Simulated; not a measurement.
# V_Li-H in LiF (Fm-3m), charge 0, part 2 of 2

One charge state (0) of a complex in LiF (Fm-3m), run in a cell of 54 host atoms with 1 Li taken out and 1 H put in.

Plane-wave PAW DFT, PBEsol; relaxation and single points of a defect supercell.

So far. Step 2 (Relaxing the atoms, PBEsol): Among the atoms that came to bonding distance: F46–H54 1.17 Å (from 2.25).

## (3) Single point

Level of this step: plane-wave PAW DFT, PBEsol; single point of a neutral defect supercell on the structure relaxed with PBEsol; PAW set soft_1.

Defect states can disperse in a cell of this size, so the energy is taken again at a 2×2×2 shifted mesh, on the relaxed structure. This run also reports how far each state near the gap is spread.

The sampling is now a 2×2×2 shifted mesh.

Contents of q0.point/input.yaml:

```yaml
crystal:
  checkpoint: "../q0.relax.run"
  host: checkpoint
basis:
  ecutwfc: 420
  xc_grid: 2
hamiltonian:
  xc: pbesol
  pseudopotentials: { kind: paw, paw: { folder: soft_1 }, xc_functional: pbe }
kpoints:
  mp_grid: { grid: [2, 2, 2], shift: [0.5, 0.5, 0.5] }
scf:
  occupations: { method: fermi_dirac, width: 0.01 }
  max_iter: 100
output:
  forces: true
  eigenvalues: true
  charged_corrections:
    epsilon: 2.09
    static_epsilon: 9.46
    defect_position: [0.666667, 0.666667, 0.333333]
  eigenstates: { localisation: true }
  populations: true
  band_densities: [{ bands: [v1, v1] }, { bands: [c1, c1] }]
  write_density: true
  write_potential: true
  volumetric_format: npy
checkpoint:
  read: "../q0.relax.run"
  write: "../q0.point.run"
  compress: false
  write_wavefunctions: false
  write_every: 100000
```

Started as:

```sh
dft run input.yaml --threads 4 --pin off --max-ram 7536MiB --backend cpu --events-out ev --progress --plain --runs-dir out
```

Numbers of over 12 decimals in the logs are rounded to 6 here.

The program printed:

```text
[...]
crystal.checkpoint: the structure is that of <dir>, a `relax` run, at its step 14: its result, under pbesol at a charge of 0 e; 54 atoms read, 0 with a starting moment; crystal.structure_sha256 for this input is
[...]
Crystal: 54 atoms, lattice volume = 434.138 Å³
Basis set: ecut = 420 eV, 8441 PW (Γ), exchange–correlation on 120×120×120 points (8 copies of the dense FFT grid, shifted against one another)
Bands: 188, of which v1, the nominal top of the filled ones, is band 134 counted from 1 (133 counted from 0)
Symmetry: 1 space group operations
[...]
k-points: 4 of 8 (time reversal used)
[...]
SCF iter   6: F=-26986.430688 eV  HF=-26986.430688 eV  |F-HF|=9.97e-10  |Δ(HF+E_count)|=   3.06e-8  Δρ=9.50e-7  dr2=3.48e-9  ethr=3.73e-11  ⟨swp⟩=5.8  Hψ=3852  notcnv=0
SCF 1 converged in 6 iterations: F = -26986.430688 eV  dr2 = 3.48e-9
[...]
SCF converged after 6 iterations
Free energy (F): -26986.430688 eV
[...]
Internal energy: -26986.430688 eV  (E = F + TS)
E sigma→0 (E₀):  -26986.430688 eV
Fermi energy:    5.437710 eV
[...]
--- Forces (eV/Å), atoms counted from 1 ---
  atom   1  Li     0.00019681    -0.00088510     0.00192496
  atom   2  F     -0.00340571    -0.00135887     0.00038662
  [... 10 atoms left out ...]
  atom  13  Li    -0.00048957     0.00028543    -0.00067006
  [... 14 atoms left out ...]
  atom  28  F     -0.00811627    -0.01907959    -0.02581724
  [... 3 atoms left out ...]
  atom  32  F      0.00248774     0.01152179     0.00716475
  [... 1 atom left out ...]
  atom  34  F     -0.01231247    -0.00544056    -0.00392603
  [... 2 atoms left out ...]
  atom  37  Li    -0.00008331     0.00043748     0.00024731
  [... 1 atom left out ...]
  atom  39  Li     0.00416224     0.00144488     0.00352137
  [... 4 atoms left out ...]
  atom  44  F      0.01239204     0.00432480     0.00552600
  [... 1 atom left out ...]
  atom  46  F      0.00859915     0.02375854     0.01774186
  [... 3 atoms left out ...]
  atom  50  F     -0.00228290    -0.00794951    -0.01174832
  [... 3 atoms left out ...]
  atom  54  H     -0.00018241    -0.00473440     0.00492520
  max |Σ_I F_I| component: 1.18e-5 eV/Å
--- Band table (eV) ---
[...]
[... further k-points left out ...]
--- Löwdin populations: 54 sites ---
  site symbol       q [e]
     0     Li      2.2217
     1      F      7.7208
  [... 10 atoms left out ...]
    12     Li      2.2195
  [... 14 atoms left out ...]
    27      F      7.5451
  [... 3 atoms left out ...]
    31      F      7.7313
  [... 1 atom left out ...]
    33      F      7.7282
  [... 2 atoms left out ...]
    36     Li      2.2179
  [... 1 atom left out ...]
    38     Li      2.2195
  [... 4 atoms left out ...]
    43      F      7.7282
  [... 1 atom left out ...]
    45      F      7.5463
  [... 3 atoms left out ...]
    49      F      7.7313
  [... 3 atoms left out ...]
    53      H      0.5662
  spilling = 0.005887 (of n_electrons = 268.000000)
--- Band densities, each state counted as filled ---
  window                                       electrons  max residual (eV)  cut levels
  bands: [v1, v1]                               2.000000             1.6e-9           0
  bands: [c1, c1]                               2.000000             6.8e-5           0
```

It took 30 s on 4 threads of Arm Neoverse V1, shared host; peak memory 1.7 GiB; 1.9 min of CPU time.

In the SCF lines HF is the Harris–Foulkes energy and dr2 the Hartree energy of the density residual, in eV; the loop may stop once dr2 is under the threshold and the program's other checks hold. Hψ counts applications of the Hamiltonian.

Under PBEsol at a 2×2×2 shifted mesh the largest force component on this structure is 0.03 eV/Å.

From eigenstates.tsv, first k-point; energies on the run's zero. The participation number counts the atoms that a state is spread over, of 54; bands count from 0.

| spin | band | energy (eV) | occupation | participation | largest share on | share |
| --- | --- | --- | --- | --- | --- | --- |
| both | 128 | 0.785 | 2.00 | 18.2 | F34 | 0.11 |
| both | 129 | 0.814 | 2.00 | 15.6 | F34 | 0.14 |
| both | 130 | 0.846 | 2.00 | 21.6 | F44 | 0.09 |
| both | 131 | 0.893 | 2.00 | 9.7 | F32 | 0.20 |
| both | 132 | 0.997 | 2.00 | 10.6 | F32 | 0.15 |
| both | 133 | 1.006 | 2.00 | 10.1 | F50 | 0.18 |
| both | 134 | 9.855 | 0.00 | 38.9 | H54 | 0.07 |
| both | 135 | 11.030 | 0.00 | 42.5 | H54 | 0.05 |
| both | 136 | 11.298 | 0.00 | 44.8 | Li29 | 0.04 |
| both | 137 | 11.608 | 0.00 | 49.9 | F12 | 0.03 |
| both | 138 | 11.646 | 0.00 | 44.5 | F30 | 0.04 |

Under PBEsol at the first k-point of a 2×2×2 shifted mesh, the highest filled state is spread over 10 of 54 atoms, and the lowest empty one, 8.85 eV above it, is spread over 39 of 54 atoms.

Löwdin populations of the atoms near the centre, and their excess over far atoms of the same element, which can also hold differences between inequivalent host sites (the log counts sites from 0):

```csv
atom,distance from the centre (Å),electrons,excess
H54,1.09,0.566,-
F46,1.73,7.546,-0.174
F28,1.75,7.545,-0.175
F50,2.10,7.731,0.011
F32,2.12,7.731,0.011
F44,2.15,7.728,0.008
F34,2.15,7.728,0.008
Li37,2.69,2.218,-0.003
```

Smooth density of the highest filled band in the bc plane at fractional x = 0.667, through the centre, with atoms of Li and H within 0.45 Å of it.

Ten steps, logarithmic in the rise over the least value, from '_' (-0.07 × 1e-3 Å⁻³) to '@' (6.13 × 1e-3 Å⁻³), each cell a mean:
```
....::::--::......::::::::::::__::..::::::::::::
::::::--==--::::....::::::::::::::--::--====--::
::::::----==--::::::::::::::::::::------==++++--
::------::----::::::--::::::::::::--==----++++--
::--==--..::::::::------::::::::::--====----==--
..::----::......::::----::::::::::--======::::::
..::::::::::::::::::::--::::::..::--====--::::::
....::::::::::::::::::::::::..::::::::--::::....
::..::::::::::::::::::::--::..__::::::::--::::..
::::::::------::::..::--==--::..::::::--====--::
::::::::------::::::::------::::--====----====::
::::::..::----::::----::----::--==****++------::
..::::::..::::::::------::::::--++**####++--::::
..::::::::::::....::----::::::::==**######++--::
__::::::::::..::....::::--::::..::==++****++----
..::::::::::::......::======--..::--==++++==::::
--::----------::::::--++****==::::--++##%%##++--
--::--========--::::--++####**======++%%@@@@%%++
--::----========::::::==##%%##++++****##@@@@@@**
----======--====::----::++####****%%%%%%**%%%%**
::--++++==------::--==----++**++**%%@@@@##****++
::--==++==--::::::::--------======##@@@@##++==--
::::--====--::::..::::--::::----..++######++::::
....::::::::::::..::::::::..::::----======--::::
```
Columns run along b (8.5 Å), rows up along c (8.5 Å). Atoms in or near the plane, at fractional coordinates: Li at (0.98, 0.02), Li at (0.99, 0.33), Li at (0.00, 0.67), Li at (0.33, 0.00), Li at (0.33, 0.32), Li at (0.31, 0.70), Li at (0.67, 0.01), Li at (0.68, 0.67), H at (0.54, 0.46).

Smooth density of the lowest empty band in the bc plane at fractional x = 0.667, through the centre, with atoms of Li and H within 0.45 Å of it.

Ten steps, logarithmic in the rise over the least value, from '_' (0.00 Å⁻³) to '@' (0.15 Å⁻³), each cell a mean:
```
................::....::::::::..::..____________
....................::::::::::::..__________....
................::::::::::::::::......________..
..........__....::::----::::............______..
........______..::--------::::..........______..
........____::::::----------::______......______
__........__==++::--========::..::____....____..
::....::::..::==----========----==::__......__::
::..::::::::::::--==++========----::__..........
....::::------====++++++========--..........::..
::::::--------====++++**++========--::::....::::
::::::::------======++##%%##++======--::::::::::
::::::::::----========**@@@@%%**++==----::::::::
::::::::::::----======++%%@@%%##**====--::::....
..::::::......::--======**##%%##**++==--::::....
::............------====++****##**++==----::..::
::..........__--==::--====++++**++++==--::::....
______......____....::----====++++====--::::..__
______....__________..::------======----::......
____________..........::::::----------::::......
..____________........::::::::::::::::::......__
________________....::::::::................____
____......____......::::::::......__......__..::
::__........__::--..::::::::..::--..__....____::
```
Columns run along b (8.5 Å), rows up along c (8.5 Å). Atoms in or near the plane, at fractional coordinates: Li at (0.98, 0.02), Li at (0.99, 0.33), Li at (0.00, 0.67), Li at (0.33, 0.00), Li at (0.33, 0.32), Li at (0.31, 0.70), Li at (0.67, 0.01), Li at (0.68, 0.67), H at (0.54, 0.46).

Valence density in the bc plane at fractional x = 0.667, through the centre, with atoms of Li and H within 0.45 Å of it. It is the smooth field of the valence electrons, not physical close to the nuclei.

Values in e/Å³, 13 rows by 16 columns, each cell a mean:
```
1.4 0.1 0.1 0.1 0.2 2.3 1.2 0.1 0.1 0.1 1.0 1.7 0.1 0.1 0.1 0.6
0.1 0.1 0.1 0.1 0.1 0.1 0.1 0.1 0.1 0.1 0.1 0.1 0.1 0.1 0.1 0.1
0.1 0.1 0.1 0.1 0.2 0.1 0.1 0.1 0.1 0.1 0.1 0.1 0.1 0.1 0.1 0.1
1.4 0.1 0.1 0.2 3.7 3.2 0.1 0.1 0.1 0.2 2.3 0.9 0.1 0.1 0.2 2.0
4.6 0.5 0.1 0.1 1.0 2.5 0.3 0.1 0.1 0.1 3.0 3.6 0.2 0.1 0.1 2.1
0.3 0.1 0.1 0.1 0.1 0.1 0.1 0.2 0.3 0.2 0.1 0.2 0.1 0.1 0.1 0.1
0.1 0.1 0.1 0.1 0.1 0.1 0.2 0.4 0.9 0.5 0.2 0.1 0.1 0.1 0.1 0.1
0.3 0.1 0.1 0.1 0.4 0.5 0.1 0.3 0.5 0.4 0.1 0.0 0.1 0.1 0.2 0.9
4.1 0.2 0.1 0.1 1.4 5.6 1.1 0.1 0.1 0.1 0.0 0.0 0.0 0.1 0.2 3.9
1.1 0.2 0.1 0.1 0.1 1.2 0.7 0.1 0.1 0.1 0.0 0.0 0.0 0.1 0.1 0.3
0.1 0.1 0.1 0.1 0.1 0.1 0.1 0.1 0.1 0.1 0.1 0.0 0.1 0.1 0.1 0.1
0.1 0.1 0.1 0.1 0.2 0.2 0.1 0.1 0.1 0.1 0.3 0.1 0.1 0.1 0.2 0.6
3.1 0.1 0.1 0.1 1.5 4.9 0.7 0.1 0.1 0.4 4.9 2.5 0.1 0.1 0.4 4.8
```
Columns run along b (8.5 Å), rows up along c (8.5 Å). Atoms in or near the plane, at fractional coordinates: Li at (0.98, 0.02), Li at (0.99, 0.33), Li at (0.00, 0.67), Li at (0.33, 0.00), Li at (0.33, 0.32), Li at (0.31, 0.70), Li at (0.67, 0.01), Li at (0.68, 0.67), H at (0.54, 0.46).

From the caveats of place-levels on the PBEsol run of this state at a 2×2×2 shifted mesh, each cut to its opening words:

- charge 0: its alignment with the host at atomic sites is doubtful: the cell is too small to show whether the defect's potential has decayed: take a larger one

## (4) What came out

```yaml
charge: 0
total_moment: none, the run has no spin polarisation
energy_gained_in_the_first_finished_relaxation_of_this_state_as_set_up: 1.44 eV, from the start as set up
largest_displacement_from_the_places_given_at_the_start: 0.80 Å
atoms_nearest_to_the_centre: H 1.09, F 1.73, F 1.75, F 2.10, F 2.12, F 2.15, F 2.15 Å
highest_filled_state_at_the_first_k_point: spread over 10 of 54 atoms
lowest_empty_state_at_the_first_k_point: 8.85 eV above it, spread over 39 of 54 atoms
```

At charge 0 the cell relaxes by 1.44 eV from its start (a figure that depends in part on that start) in its first finished relaxation; after the last one (PBEsol) atoms stand up to 0.80 Å from the places given at the start; at the first k-point the highest filled state is spread over 10 of 54 atoms and the lowest empty one lies 8.85 eV above it. place-levels (PBEsol) holds charge 0 at 0 μB (lowest) and 2 μB (6.26 eV over the lowest), and puts (+1/0) at 0.00 eV (with band filling) above the valence top, with a gap of 9.06 eV. The energy fell by 1.442 eV from the randomly displaced start; against the sites as typed, H54 ends farthest off, by 0.80 Å, once the mean shift is taken out. What this leaves open: the images are only 8.5 Å apart; PBEsol makes the gap too small and tends to spread out bound carriers.

[Logs are printed without paths, hosts, clocks, repeated set-up lines and the standing remarks that a program may print on its own settings, such as how far it seeks lower states.]

[Hosts, paths, dates, database ids (printed as entryN), source tags and the programs' standing remarks are cut or masked in the printed files.]

[A defect's name tells the site on which it was built; relaxed atoms can leave that site.]

[For some hosts the program warned that the k-mesh of the response run may be too coarse for force constants and the static dielectric constant; such warnings are not shown here.]
